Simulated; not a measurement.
# Gap against volume in R-3 (COD entry) BaTiB2O6, displaced supercell (120 atoms)

The cell holds 120 atoms: 12 Ba, 12 Ti, 24 B and 72 O. Its edges and angles: a = 10.083 Å, b = 10.083 Å, c = 16.950 Å, α = 90.0°, β = 90.0°, γ = 120.0°. It derives from BaTiB2O6 (R-3, COD entry), repeated 2×2×1. The starting structure: R-3 (COD entry) BaTiB2O6 (cell 5.021, 5.021, 16.38, 90, 90, 120), 2 x 2 x 1 conventional cells, xy shear strain -1 %; every coordinate displaced by a Gaussian of 0.03 Å.

Calculated with an electronic-structure code: Kohn-Sham DFT, PBE, PAW (set soft_1), plane waves; cutoff 420 eV, Γ point, fixed occupations. The relaxed cell was scaled evenly and the atoms were relaxed at each volume. The gap is that between the highest filled and the lowest empty Kohn-Sham level on the run's k-points.

```
volume (Å³/atom)  gap (eV)
          11.193               2.963
          11.691                   ?
          12.064               2.685
          12.437               2.551
          12.810               2.407
          13.183               2.268
```

Task: Fit a straight line in ln V to the rows given and interpolate to the withheld row.

**Working.**

A volume deformation potential makes the spacing linear in u = ln(V/V0), with V0 = 12.437 Å³ the relaxed volume; v is the spacing.

| u = ln(V/V0) | v (eV) |
| --- | --- |
| -0.105361 | 2.9635 |
| -0.0304591 | 2.6854 |
| 0 | 2.5506 |
| 0.0295593 | 2.4074 |
| 0.0582695 | 2.2676 |

With n = 5: mean u = -0.00959819, mean v = 2.5749, Σ(u − ū)² = 0.015837, Σ(u − ū)(v − v̄) = -0.067166. Slope b = -0.067166 / 0.015837 = -4.2411; intercept a = v̄ − b ū = 2.5342.

At the withheld volume u = -0.06188, and v = a + b u.

Prediction at 11.691: 2.797 eV. The run gave 2.820 eV, so the fit is low by 0.023 eV (0.82 % of the value).

The slope, -4.24 eV, says that the spacing narrows on expansion. Among the rows given, the largest miss of the fit is at 12.064, by 0.022 eV (3.2 % of the range of the table).

Limits: The table spans 16 % in volume, wide for a linear law. Semilocal functionals tend to put gaps under measured ones. Only the Γ point is sampled. Atoms move by up to 0.6 Å in these relaxations, so the structure changes along the series. The mesh needn't hold the band edges. Spin–orbit coupling is left out, which matters for the levels of the heavy elements.

Measured cost of this study's runs, whether or not they are used above (PBE, BaTiB2O6, 120 atoms, k-mesh 1×1×1, cutoff 420 eV), all on 4 threads of Arm Neoverse V1, shared host:

| run | runs | wall time |
| --- | --- | --- |
| SCF and DOS | 1 | 49 s |
| relaxation of atoms | 5 | 1.8 to 8.7 min each |

[Logs are printed without paths, hosts, clocks, repeated set-up lines and the standing remarks that a program may print on its own settings, such as how far it seeks lower states.]

[Hosts, paths, dates, database ids (printed as entryN), source tags and the programs' standing remarks are cut or masked in the printed files.]
